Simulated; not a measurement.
## Monolayer T-SnSe2: surface electronic structure

Wanted: the bands by layer, the work function or ionisation potential, and valence spectra of monolayer T-SnSe2. Spin–orbit coupling is left out of the bands unless a step names it.

Main program and level: unnamed code; DFT, PBEsol, plane-wave PAW, scalar-relativistic; PAW set soft_1.

**1. The starting structure**

The structure is trigonal, space group P-3m1 (No. 164). Conventional cell: a = 3.811 Å, b = 3.811 Å, c = 6.136 Å, α = 90.00°, β = 90.00°, γ = 120.00°. Nearest to Sn lie 6 Se at 2.68 Å. Nearest to Se lie 3 Sn at 2.68 Å. Farther neighbours and most contacts between anions are not listed.

**2. The crystal that the slab is cut from**

The crystal itself, as given and without relaxation, is the reference for what the surface changes.

input.yaml reads:

```yaml
crystal:
  lattice:
    - [3.811, 0.0, 0.0]
    - [-1.9055, 3.3004228138, 0.0]
    - [0.0, 0.0, 6.136]
  atoms:
    - { symbol: Sn, position: [0.0, 0.0, 0.0] }
    - { symbol: Se, position: [0.6666666667, 0.3333333333, 0.751] }
    - { symbol: Se, position: [0.3333333333, 0.6666666667, 0.249] }
kpoints:
  mp_grid: { grid: [12, 12, 6] }
scf:
  occupations: { method: fermi_dirac, width: 0.02 }
  n_extra_bands: 12
hamiltonian:
  xc: pbesol
  pseudopotentials: { kind: paw, paw: { folder: soft_1 }, xc_functional: pbe }
output:
  forces: true
  stress: true
  dos:
    projected: true
    de: 0.05
    e_range: [-30, 12]
    nscf_kmesh: { grid: [12, 12, 8] }
```

The run is started by

```
$ dft run input.yaml --threads 4 --pin off --max-ram 11264MiB --backend cpu --events-out ev --progress --plain --runs-dir out
```

Numbers of over 12 decimals in the logs are rounded to 6 here.

What it wrote:

```text
scf.n_extra_bands = 12 over 23 filled bands (N_el = 46.0): the run solves 35 bands
Engine: dft, aarch64-unknown-linux-gnu
Pseudopotentials: kind: paw
Pseudopotential: Sn, paw, valence charge 14, recommended cutoff 420 eV (normal), soft_1/Sn.paw
Pseudopotential: Se, paw, valence charge 16, recommended cutoff 420 eV (normal), soft_1/Se.paw
Functional definition: PBEsol
  exchange = pbesol_x
  correlation = pbesol_c
Crystal: 3 atoms, lattice volume = 77.178 Å³
Basis set: ecut = 420 eV, 1485 PW (Γ), exchange–correlation on 54×54×90 points (8 copies of the dense FFT grid, shifted against one another)
Bands: 35, of which v1, the nominal top of the filled ones, is band 23 counted from 1 (22 counted from 0)
Symmetry: 12 space group operations
Space group: P-3m1 (ITA 164), of the structure as read, at distance tolerance 4.3e-5 Å
k-points: 100 of 864
Non-local potential: Sn, projectors of the file, l = 0: 2, l = 1: 2, l = 2: 2, l = 3: 1
Non-local potential: Se, projectors of the file, l = 0: 2, l = 1: 2, l = 2: 3, l = 3: 1
PAW form: soft (Blöchl's): semilocal exchange-correlation on the pseudo side does not see the compensation charge
PAW frozen core: Sn, regenerated for the run's functional, and the local potential with it (the file was generated under x = pbe(κ = 0.804, μ = 0.219515), c = pbe(β = 0.066725))
PAW frozen core: Se, regenerated for the run's functional, and the local potential with it (the file was generated under x = pbe(κ = 0.804, μ = 0.219515), c = pbe(β = 0.066725))
PAW one-centre angular grid: Sn, 590 points (default); XC on 64 Gauss nodes
PAW one-centre angular grid: Se, 590 points (default); XC on 64 Gauss nodes
Initial density: superposition of atomic densities (chi_scale 0.1, normalization cell, long waves kept (reshape's long-wave potential 0.09 eV rms))
Initial wavefunctions: pseudopotential atomic-orbital guess
Functional: x = pbesol(κ = 0.804, μ = 0.123457), c = pbesol(β = 0.046)
SCF iter   1: F=—  HF=-16799.677174 eV  |F-HF|=—  |Δ(HF+E_count)|=         —  Δρ=3.22e-2  dr2=1.50e0  ethr=3.10e-3  ⟨swp⟩=6.4  Hψ=16241  notcnv=0  defer=160
preconditioner: auto → Resta (q_TF=auto, 2.503 Å⁻¹)  ε∞=2.5  [insulator: Δε(μ)=0.549 eV  Ē_g=13.803 eV  σ=0.020 eV  W_gap=1.00  n_scr=22 (ndim 8)  ℏωp=16.9 eV  f_vac=0.045  D(μ)=0.00/eV (n_scr^D=0)  ε∞_Penn≈2.5]
SCF iter   2: F=—  HF=-16799.307687 eV  |F-HF|=—  |Δ(HF+E_count)|=   3.69e-1  Δρ=1.51e-2  dr2=1.22e-1  ethr=3.10e-3  ⟨swp⟩=2.3  Hψ=4906  notcnv=0  defer=641
SCF iter   3: F=—  HF=-16799.275912 eV  |F-HF|=—  |Δ(HF+E_count)|=   3.18e-2  Δρ=6.17e-3  dr2=1.98e-2  ethr=2.66e-4  ⟨swp⟩=2.1  Hψ=3563  notcnv=0  defer=641
SCF iter   4: F=—  HF=-16799.272687 eV  |F-HF|=—  |Δ(HF+E_count)|=   3.23e-3  Δρ=7.29e-4  dr2=5.15e-4  ethr=4.30e-5  ⟨swp⟩=3.0  Hψ=5720  notcnv=0  defer=641
SCF iter   5: F=—  HF=-16799.272644 eV  |F-HF|=—  |Δ(HF+E_count)|=   4.28e-5  Δρ=3.72e-4  dr2=8.05e-5  ethr=1.12e-6  ⟨swp⟩=2.0  Hψ=5159  notcnv=0  defer=641
SCF iter   6: F=—  HF=-16799.272743 eV  |F-HF|=—  |Δ(HF+E_count)|=   9.89e-5  Δρ=6.78e-5  dr2=4.37e-6  ethr=1.75e-7  ⟨swp⟩=2.4  Hψ=4815  notcnv=0  defer=641
SCF iter   7: F=—  HF=-16799.272748 eV  |F-HF|=—  |Δ(HF+E_count)|=   4.78e-6  Δρ=2.08e-5  dr2=3.11e-7  ethr=9.51e-9  ⟨swp⟩=2.1  Hψ=4620  notcnv=0  defer=641
SCF iter   8: F=-16799.272748 eV  HF=-16799.272748 eV  |F-HF|=2.79e-8  |Δ(HF+E_count)|=   8.96e-7  Δρ=3.45e-6  dr2=1.32e-8  ethr=2.17e-10  ⟨swp⟩=11.9  Hψ=20121  notcnv=0
SCF 1 converged in 8 iterations: F = -16799.272748 eV  dr2 = 1.32e-8
  greatest PAW one-centre occupation: 1.000 electrons in one spin orbital (limit 2), on the Se atom at site 2 (counted from 0), in its partial waves of l = 2
NSCF: frozen V_eff on 131 k-points
SCF converged after 8 iterations
Free energy (F): -16799.272748 eV
Harris-Foulkes:  -16799.272748 eV  (|F-HF|=2.79e-8)
Internal energy: -16799.272748 eV  (E = F + TS)
E sigma→0 (E₀):  -16799.272748 eV
Fermi energy:    8.118825 eV
--- Per-component energies (eV) ---
  E_band       = -875.071687
  E_kinetic    = 391.947821
  E_local      = -6718.629230  (includes V_loc(G=0)·N_el)
  E_nonlocal   = -558.358387
  E_hartree    = 3488.284636
  E_xc         = -293.909263
  E_vxc        = -261.299322  (∫ρ·V_xc dr)
  E_paw        = -8470.714967  (= ΣΔE_a)
  E_vpaw       = -705.297763  (= ΣTr[D̂ρ^β])
  E_aug_tail   = -0.000479  (compensation charges beyond the density's cutoff)
  E_ewald      = -4640.194622
  E_core_change = 2.301743  (= ΣΔE_core)
  E_smearing   = -0.000000  (= −TS)
  E_closure    = -0.000000  (closes the sum)
  Σ components = -16799.272748   (vs F -16799.272748, Δ=0.00e0)
--- Forces (eV/Å), atoms counted from 1 ---
  atom   1  Sn     0.00000000    -0.00000000     0.00000000
  atom   2  Se    -0.00000000    -0.00000000    -0.60112412
  atom   3  Se     0.00000000     0.00000000     0.60112412
  max |Σ_I F_I| component: 2.31e-18 eV/Å
--- Stress (GPa, compression-positive) ---
        1.863027      -0.000000      -0.000000
       -0.000000       1.863027       0.000000
       -0.000000       0.000000       3.746673
  P = ⅓ Tr σ = 2.4909 GPa (24.909 kbar)
--- Band table (eV; the first three rows and the last of 100) ---
  k-point 0: bands = [... 19 lower, 7.0537, 7.3656, 7.3656, 7.7516, 8.7563, 10.5977, 12.3442, 12.3442, ... 8 higher]
  k-point 1: bands = [... 19 lower, 7.0247, 7.0576, 7.4103, 7.4103, 9.3056, 10.6038, 12.2730, 12.2730, ... 8 higher]
  k-point 2: bands = [... 19 lower, 6.9812, 6.9812, 7.4861, 7.4861, 9.9044, 10.5964, 12.1368, 12.1368, ... 8 higher]
  k-point 99: bands = [... 19 lower, 3.5010, 4.0003, 7.3829, 7.3829, 10.2725, 12.4155, 12.4155, 13.9310, ... 8 higher]
```

Run time: 9 s. Hardware: 4 threads of Arm Neoverse V1, shared host; peak memory 0.51 GiB.

This step gave:

| Property | Result |
| --- | --- |
| free energy | -16799.2727 eV |
| Fermi energy | 8.119 eV |
| symmetry operations | 12 |
| pressure | 2.491 GPa |
| gap on the k-mesh | 0.6475 eV |
| zero of energy | valence-band maximum |
| share of occupied states in no projected shell | 0.0047 of the occupied states in the window |

Simulated valence spectra by photon energy, shown to 13 eV, since a deeper line would dwarf them at some energies; the 100 % can be that line's tail at the edge; this run's widths, added to any smearing of the DOS itself: Gaussian 0.45 eV, Lorentzian 0.1 eV plus 0.08 an eV of depth. Table of intensity by binding energy, zero at the valence-band maximum; values in % of the maximum within 13 eV:

```
binding energy (eV)  21.2 eV  100 eV  900 eV  1486.7 eV  5950 eV
               -1.0     1.68    2.37    2.85       2.77     1.58
               -0.5     3.62    3.38    4.83       4.75     2.68
                0.0     29.3    15.4    30.0       29.9     16.2
                0.5     98.3    48.3    98.2       98.1     53.3
                1.0     78.9    40.4    80.2       80.7     45.8
                1.5     52.9    28.3    55.0       55.6     32.8
                2.0     43.2    24.7    46.5       47.5     29.9
                2.5     51.6    29.8    56.0       57.7     37.6
                3.0     48.5    28.7    53.4       55.1     36.6
                3.5     35.8    23.0    40.8       42.3     28.9
                4.0     30.5    20.7    35.7       37.1     25.9
                4.5     26.2    18.9    31.6       32.9     23.5
                5.0     11.6    12.7    16.9       17.7     14.2
                5.5     6.75    15.6    15.2       16.4     16.7
                6.0     8.37    24.3    22.0       24.2     27.2
                6.5     9.08    28.1    25.1       27.8     32.3
                7.0     10.2    31.0    28.0       31.0     36.6
                7.5     8.20    25.4    23.1       25.3     29.5
                8.0     3.19    13.2    11.4       12.1     12.9
                8.5     1.43    9.67    7.81       8.07     7.76
                9.0    0.868    9.58    7.37       7.54     7.03
                9.5    0.608    10.9    8.08       8.32     7.96
               10.0    0.461    13.7    9.86       10.3     10.5
               10.5    0.367    19.6    13.7       14.7     16.3
               11.0        -    33.7    22.8       25.4     30.7
               11.5        -    67.9    44.9       51.4     66.1
               12.0        -    99.2    65.6       75.7     99.1
               12.5        -    86.1    57.7       66.3     85.6
```

The spectra weight each projected shell by its atomic cross section (Dirac–Hartree–Slater) and angular factor, for linear light with the analyser at 0° from the polarisation. Broadening, on top of any smearing of the DOS itself: a Gaussian of 0.45 eV and a Lorentzian of 0.1 eV plus 0.08 times the binding energy (full widths), Fermi edge at 300 K. Curves are cut 10 eV under the photon energy, above any shell that the free atom's threshold puts out of reach, or at the lower edge of the window: 10.8 eV at 21.2 eV, 22.8 eV at 100 eV, 22.8 eV at 900 eV, 22.8 eV at 1486.7 eV and 22.8 eV at 5950 eV. Dipole terms alone, which is rough above 3 keV; no background, satellites or final-state effects.

Share of each shell in the spectrum's area (%), by photon energy:

```
shell  21.2 eV  100 eV  900 eV  1486.7 eV  5950 eV
Sn 5s      0.0     1.8     1.5        2.0      7.5
Sn 5p      5.5     0.4     1.4        1.8      4.0
Sn 4d      0.0    82.7    76.7       71.8     40.9
Se 4s      0.0    10.5     7.8       10.3     31.7
Se 4p     94.5     4.7    12.6       14.0     16.0
```

**3. Relaxation**

System of this step: SnSe2. The cell holds 3 atoms: 2 Se and 1 Sn. Cell: a = 3.811 Å, b = 3.811 Å, c = 18.056 Å, α = 90.0°, β = 90.0°, γ = 120.0°. It derives from SnSe2. How the cell was made: sheets cut from a layered crystal; 1 sheet; biaxial strain (%): 0. Regions: L1, 1 atom (1 Se); L2, 1 atom (1 Sn); L3, 1 atom (1 Se). Vacuum lies along c.

Levels and vacuum steps follow bond lengths, so the atoms are relaxed first. A dispersion term is on.

input.yaml reads:

```yaml
crystal:
  lattice:
    - [3.811, 0.0, 0.0]
    - [-1.9055, 3.300422814, 0.0]
    - [0.0, 0.0, 18.055728]
  atoms:
    - { symbol: Se, position: [0.333333333, 0.666666667, 0.584619352] }
    - { symbol: Sn, position: [0.0, 0.0, 0.5] }
    - { symbol: Se, position: [0.666666667, 0.333333333, 0.415380648] }
kpoints:
  mp_grid: { grid: [6, 6, 1] }
scf:
  occupations: { method: fermi_dirac, width: 0.02 }
  n_extra_bands: 8
hamiltonian:
  xc: pbesol
  pseudopotentials: { kind: paw, paw: { folder: soft_1 }, xc_functional: pbe }
  dispersion: d3bj
output:
  forces: true
  write_potential: true
  volumetric_format: []
relax:
  f_tol: 0.03
  max_steps: 45
```

What it wrote:

```text
[...]
Crystal: 3 atoms, lattice volume = 227.103 Å³
Basis set: ecut = 420 eV, 4429 PW (Γ), exchange–correlation on 54×54×250 points (8 copies of the dense FFT grid, shifted against one another)
Bands: 31, of which v1, the nominal top of the filled ones, is band 23 counted from 1 (22 counted from 0)
Symmetry: 12 space group operations
[...]
k-points: 7 of 36
[...]
iter 1 solved again at ethr=2.15e-3 eV; its pass at ethr=3.10e-3 eV (dr2=9.88e-1 eV) is discarded
[...]
SCF iter   6: F=-16799.830387 eV  HF=-16799.830385 eV  |F-HF|=1.93e-6  |Δ(HF+E_count)|=   1.44e-5  Δρ=5.39e-5  dr2=3.80e-6  ethr=4.89e-8  ⟨swp⟩=12.0  Hψ=1890  notcnv=0
SCF 1 converged in 6 iterations: F = -16799.830387 eV  dr2 = 3.80e-6
[...]
relax step   1: F+E_penalty+E_count = -16799.83038706 eV  Δ(F+E_penalty+E_count) = +0.000e0 eV  max|allowed force component| = 5.144e-1 eV/Å  Δτ_max = 0.0000 Å  (6 SCF iters, dr2 threshold 2.25e-5 eV, accepted)
[...]
SCF iter   6: F=-16799.717272 eV  HF=-16799.717271 eV  |F-HF|=4.84e-7  |Δ(HF+E_count)|=   7.07e-6  Δρ=1.25e-5  dr2=3.56e-7  ethr=3.60e-8  ⟨swp⟩=11.7  Hψ=1943  notcnv=0
SCF 2 converged in 6 iterations: F = -16799.717272 eV  dr2 = 3.56e-7
relax step   2: F+E_penalty+E_count = -16799.71727165 eV  Δ(F+E_penalty+E_count) = +1.131e-1 eV  max|allowed force component| = 1.098e0 eV/Å  Δτ_max = 0.1729 Å  (6 SCF iters, dr2 threshold 1.65e-5 eV, rejected (line search))
SCF iter   1: F=—  HF=-16799.862536 eV  |F-HF|=—  |Δ(HF+E_count)|=         —  Δρ=2.92e-3  dr2=1.99e-2  ethr=4.63e-4  ⟨swp⟩=5.4  Hψ=663  notcnv=0  defer=10
[...]
SCF iter   8: F=-16799.855579 eV  HF=-16799.855579 eV  |F-HF|=3.72e-8  |Δ(HF+E_count)|=   9.79e-9  Δρ=1.97e-6  dr2=4.24e-8  ethr=2.17e-10  ⟨swp⟩=8.3  Hψ=1317  notcnv=0
SCF 3 converged in 8 iterations: F = -16799.855579 eV  dr2 = 4.24e-8
relax step   3: F+E_penalty+E_count = -16799.85557938 eV  Δ(F+E_penalty+E_count) = -2.519e-2 eV  max|allowed force component| = 7.481e-2 eV/Å  Δτ_max = 0.0582 Å  (8 SCF iters, accepted)
SCF iter   1: F=—  HF=-16799.856204 eV  |F-HF|=—  |Δ(HF+E_count)|=         —  Δρ=2.03e-4  dr2=9.08e-5  ethr=1.82e-6  ⟨swp⟩=4.1  Hψ=536  notcnv=0  defer=18
[...]
SCF iter   4: F=-16799.856151 eV  HF=-16799.856151 eV  |F-HF|=1.42e-8  |Δ(HF+E_count)|=   1.23e-7  Δρ=5.41e-6  dr2=6.57e-8  ethr=2.17e-10  ⟨swp⟩=10.0  Hψ=1472  notcnv=0
SCF 4 converged in 4 iterations: F = -16799.856151 eV  dr2 = 6.57e-8
relax step   4: F+E_penalty+E_count = -16799.85615057 eV  Δ(F+E_penalty+E_count) = -5.712e-4 eV  max|allowed force component| = 1.765e-3 eV/Å  Δτ_max = 0.0074 Å  (4 SCF iters, accepted)
NSCF: frozen V_eff on 7 k-points
the band table was solved once a step of the walk had ended and its energy, with any forces and stress, was formed, with the checks that follow a solve (1469 applications of the Hamiltonian). They found nothing against the state; the energy, forces and stress were not computed again (output.eigenvalues in the input reference)
WARN: The input density's exchange-correlation potential varies sharply where the density is thin. Do not read a vacuum level from v_tot or v_xc, or from such a field of the output density. On a cell that repeats whose density bears no net charge and no dipole along the vacuum's axis use v_es (v_loc + v_h of the components); under efield.dipole_correction with no amplitude use v_es + v_field, which holds any external [...]
SCF converged after 4 iterations
Free energy (F): -16799.856151 eV
[...]
Internal energy: -16799.856151 eV  (E = F + TS)
E sigma→0 (E₀):  -16799.856151 eV
Fermi energy:    -0.970298 eV
[...]
--- Forces (eV/Å), atoms counted from 1 ---
  atom   1  Se     0.00000000     0.00000000    -0.00176457
  atom   2  Sn     0.00000000    -0.00000000     0.00000000
  atom   3  Se     0.00000000    -0.00000000     0.00176457
  max |Σ_I F_I| component: 1.16e-18 eV/Å
--- Band table (eV; the first three rows and the last of 7) ---
  k-point 0: bands = [... 19 lower, -1.8465, -1.8465, -1.4377, -1.4377, 0.2659, 1.6602, 3.2447, 3.2447, ... 4 higher]
  k-point 1: bands = [... 19 lower, -2.6395, -2.5340, -2.3282, -1.3652, 0.9321, 2.4714, 3.5886, 3.8176, ... 4 higher]
  k-point 2: bands = [... 19 lower, -3.6706, -3.3373, -2.1058, -1.5766, -0.0622, 2.7976, 4.0276, 4.4011, ... 4 higher]
  k-point 6: bands = [... 19 lower, -5.1072, -4.7214, -2.2318, -2.2318, 0.5069, 3.9296, 3.9296, 5.3138, ... 4 higher]
--- Relaxed structure (4 steps of the walk, 3 accepted, 0 SCFs on fresh bases) ---
  F+E_penalty+E_count = -16799.85615057 eV   max|allowed force component| = 1.765e-3 eV/Å
  atoms:
    - { symbol: Se, position: [0.333333, 0.666667, 0.587431] }
    - { symbol: Sn, position: [0, 0, 0.500000] }
    - { symbol: Se, position: [0.666667, 0.333333, 0.412569] }
```

Elapsed: 3.9 s, on 4 threads; peak memory 0.51 GiB.

The steps of the relaxation:

```
step  energy less that of the first step (eV)  largest force component (eV/Å)
   1                                   0.0000                          0.5144
   2                                   0.1131                          1.0984
   3                                  -0.0252                          0.0748
   4                                  -0.0258                          0.0018
```

Relaxation step 2 was tried and not accepted.

Forces are held to the 12 operations that the run works with; a distortion that breaks them can't arise in this run.

The atoms that moved most (Å):

```
atom     dx     dy      dz  length
 Se3  0.000  0.000  -0.051   0.051
 Se1  0.000  0.000   0.051   0.051
```

The relaxed structure:

```cif
data_structure
_symmetry_space_group_name_H-M 'P 1'
_symmetry_Int_Tables_number 1
_cell_length_a 3.8110
_cell_length_b 3.8110
_cell_length_c 18.0557
_cell_angle_alpha 90.000
_cell_angle_beta 90.000
_cell_angle_gamma 120.000
_cell_volume 227.10
loop_
_atom_site_label
_atom_site_type_symbol
_atom_site_fract_x
_atom_site_fract_y
_atom_site_fract_z
_atom_site_occupancy
Se1 Se 0.33333 0.66667 0.58743 1
Sn2 Sn 0.00000 0.00000 0.50000 1
Se3 Se 0.66667 0.33333 0.41257 1
```

Numbers from this step:

```yaml
free_energy: -16799.8562 eV
fermi_energy: -0.9703 eV
gap_on_the_k_mesh: 0.7757 eV
ionisation_potential_upper_face: 6.020 eV
upper_vacuum_level_less_the_lowest_empty_level_kohn_sham_affinity: 5.244 eV
ionisation_potential_lower_face: 6.020 eV
```

The relaxation ends 8.6 meV an atom lower, with a largest force component of 0.0018 eV/Å.

**4. Bands by layer**

The main run: bands along the zone's path, the projected DOS and the planar potential.

input.yaml reads:

```yaml
crystal:
  lattice:
    - [3.8110000001, 0.0, 0.0]
    - [-1.9055000001, 3.3004228139, 0.0]
    - [0.0, 0.0, 18.055728]
  atoms:
    - { symbol: Se, position: [0.3333333333, 0.6666666667, 0.5874314446] }
    - { symbol: Sn, position: [0.0, 0.0, 0.5] }
    - { symbol: Se, position: [0.6666666667, 0.3333333333, 0.4125685554] }
kpoints:
  mp_grid: { grid: [12, 12, 1] }
scf:
  occupations: { method: fermi_dirac, width: 0.02 }
  n_extra_bands: 8
hamiltonian:
  xc: pbesol
  pseudopotentials: { kind: paw, paw: { folder: soft_1 }, xc_functional: pbe }
output:
  forces: true
  write_potential: true
  volumetric_format: []
  dos:
    projected: true
    de: 0.05
    e_range: [-30, 12]
    method: { smearing: { sigma: 0.12, scheme: gaussian } }
  eigenstates:
    kpoints:
      - [0.33333333, 0.33333333, 0.0]
      - [0.31666667, 0.31666667, 0.0]
      - [0.3, 0.3, 0.0]
      - [0.28333333, 0.28333333, 0.0]
      - [0.26666667, 0.26666667, 0.0]
      - [0.25, 0.25, 0.0]
      # [... 40 more points ...]
      - [0.36666667, 0.26666667, 0.0]
      - [0.35, 0.3, 0.0]
    e_range: [-8.0, 6.0]
    unfold:
      supercell_matrix: [[1, 0, 0], [0, 1, 0], [0, 0, 1]]
      layers:
        axis: 3
        edges: [0.191032, 0.434426, 0.46677, 0.53323, 0.565574, 0.808968]
```

What it wrote:

```text
[...]
Crystal: 3 atoms, lattice volume = 227.103 Å³
Basis set: ecut = 420 eV, 4429 PW (Γ), exchange–correlation on 54×54×250 points (8 copies of the dense FFT grid, shifted against one another)
Bands: 31, of which v1, the nominal top of the filled ones, is band 23 counted from 1 (22 counted from 0)
Symmetry: 12 space group operations
[...]
k-points: 19 of 144
[...]
SCF iter   8: F=-16799.249401 eV  HF=-16799.249401 eV  |F-HF|=4.07e-9  |Δ(HF+E_count)|=   1.21e-7  Δρ=1.20e-6  dr2=2.43e-9  ethr=2.17e-10  ⟨swp⟩=17.1  Hψ=4464  notcnv=0
SCF 1 converged in 8 iterations: F = -16799.249401 eV  dr2 = 2.43e-9
[...]
SCF converged after 8 iterations
Free energy (F): -16799.249401 eV
[...]
Internal energy: -16799.249401 eV  (E = F + TS)
E sigma→0 (E₀):  -16799.249401 eV
Fermi energy:    -0.970425 eV
[...]
--- Forces (eV/Å), atoms counted from 1 ---
  atom   1  Se     0.00000000     0.00000000     0.05043223
  atom   2  Sn    -0.00000000    -0.00000000     0.00000000
  atom   3  Se    -0.00000000    -0.00000000    -0.05043223
  max |Σ_I F_I| component: 2.31e-18 eV/Å
--- Band table (eV; the first three rows and the last of 19) ---
  k-point 0: bands = [... 19 lower, -1.8535, -1.8535, -1.4452, -1.4452, 0.2611, 1.6560, 3.2407, 3.2407, ... 4 higher]
  k-point 1: bands = [... 19 lower, -2.4579, -2.0976, -1.8285, -1.3753, 0.6638, 2.1201, 3.0777, 3.4117, ... 4 higher]
  k-point 2: bands = [... 19 lower, -2.6460, -2.5405, -2.3344, -1.3728, 0.9265, 2.4673, 3.5841, 3.8133, ... 4 higher]
  k-point 18: bands = [... 19 lower, -5.1129, -4.7270, -2.2385, -2.2385, 0.5011, 3.9250, 3.9250, 5.3098, ... 4 higher]
```

It took 6.3 s on 4 threads; peak memory 0.59 GiB.

Numbers from this step:

- free energy: -16799.2494 eV
- Fermi energy: -0.9704 eV
- gap on the k-mesh: 0.7781 eV
- ionisation potential, upper face: 6.029 eV
- upper vacuum level less the lowest empty level (Kohn–Sham affinity): 5.251 eV
- ionisation potential, lower face: 6.029 eV

(Part 1 of 3 ends here.)

[Logs are printed without paths, hosts, clocks, repeated set-up lines and the standing remarks that a program may print on its own settings, such as how far it seeks lower states.]

[Hosts, paths, dates, database ids (printed as entryN), source tags and the programs' standing remarks are cut or masked in the printed files.]

[Maps of the electrostatic potential energy from the program leave out the sawtooth potential of an applied field or a dipole correction, so their vacuum need not be flat; work functions include it.]
